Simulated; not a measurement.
**ZnO (wurtzite): which axis gives way under pressure?**

Cell and atoms of wurtzite ZnO are relaxed at set pressures, to see how each axis shrinks. The real crystal leaves this structure near 10.1 GPa (pmc:4865855), so the highest rows describe a metastable cell.

Calculated with an electronic-structure code, PBEsol, PAW files of the set soft_1, cutoff 600 eV, Fermi–Dirac smearing 0.02 eV, k-mesh 10×10×6, no spin polarisation, no spin-orbit coupling.

Reference cell, relaxed at zero pressure with PBEsol (P6_3mc): a = 3.2308 Å, b = 3.2308 Å, c = 5.2153 Å, α = 90.00°, β = 90.00°, γ = 120.00°.

```
atom       x       y       z
  Zn  0.3333  0.6667  0.9995
  Zn  0.6667  0.3333  0.4995
   O  0.6667  0.3333  0.1206
   O  0.3333  0.6667  0.6206
```

```csv
P (GPa),a (Å),c (Å),c/a
−4.00,3.2622,5.2681,1.6149
0.00,3.2308,5.2153,1.6142
10.00,3.1666,5.1115,1.6142
15.00,3.1398,5.0698,1.6147
20.00,3.1156,5.0325,1.6153
30.00,3.0720,4.9719,1.6185
```

**Question.** Give the linear compressibility of each axis at zero pressure, and the edges at 5.00 GPa, a row left out above.

Least squares with l = l0 + l1 P + l2 P² gives for a: l0 = 3.2321 Å, l1 = −7.028e−3 Å/GPa, l2 = 5.71e−5 Å/GPa², so β = −l1/l0 = 2.175 × 10⁻³ GPa⁻¹ and the withheld edge is 3.1983 Å. The run itself gives 3.1971 Å, so the estimate misses by 0.0012 Å; the fitted rows themselves lie up to 0.0013 Å off the law.

Least squares with l = l0 + l1 P + l2 P² gives for c: l0 = 5.2176 Å, l1 = −1.166e−2 Å/GPa, l2 = 1.17e−4 Å/GPa², so β = −l1/l0 = 2.236 × 10⁻³ GPa⁻¹ and the withheld edge is 5.1622 Å. The run itself gives 5.1579 Å, so the estimate misses by 0.0043 Å, more than the largest misfit of the fitted rows (0.0023 Å).

The compressibilities add to the volume compressibility, 2β_a + β_c = 6.585 × 10⁻³ GPa⁻¹, or B0 ≈ 152 GPa; a parabola over so wide a range errs a few per cent to the stiff side. The axes shrink nearly alike.

Wall times in the study that this comes from, which may hold more runs than are used here (PBEsol, ZnO, 4 atoms, k-mesh 10×10×6, cutoff 600 eV), all on 4 threads of Arm Neoverse V1, shared host:

| run | runs | wall time |
| --- | --- | --- |
| cell relaxation | 1 | 12 s |
| cell relaxation and bands | 7 | 13 to 27 s each |

[Logs are printed without paths, hosts, clocks, repeated set-up lines and the standing remarks that a program may print on its own settings, such as how far it seeks lower states.]
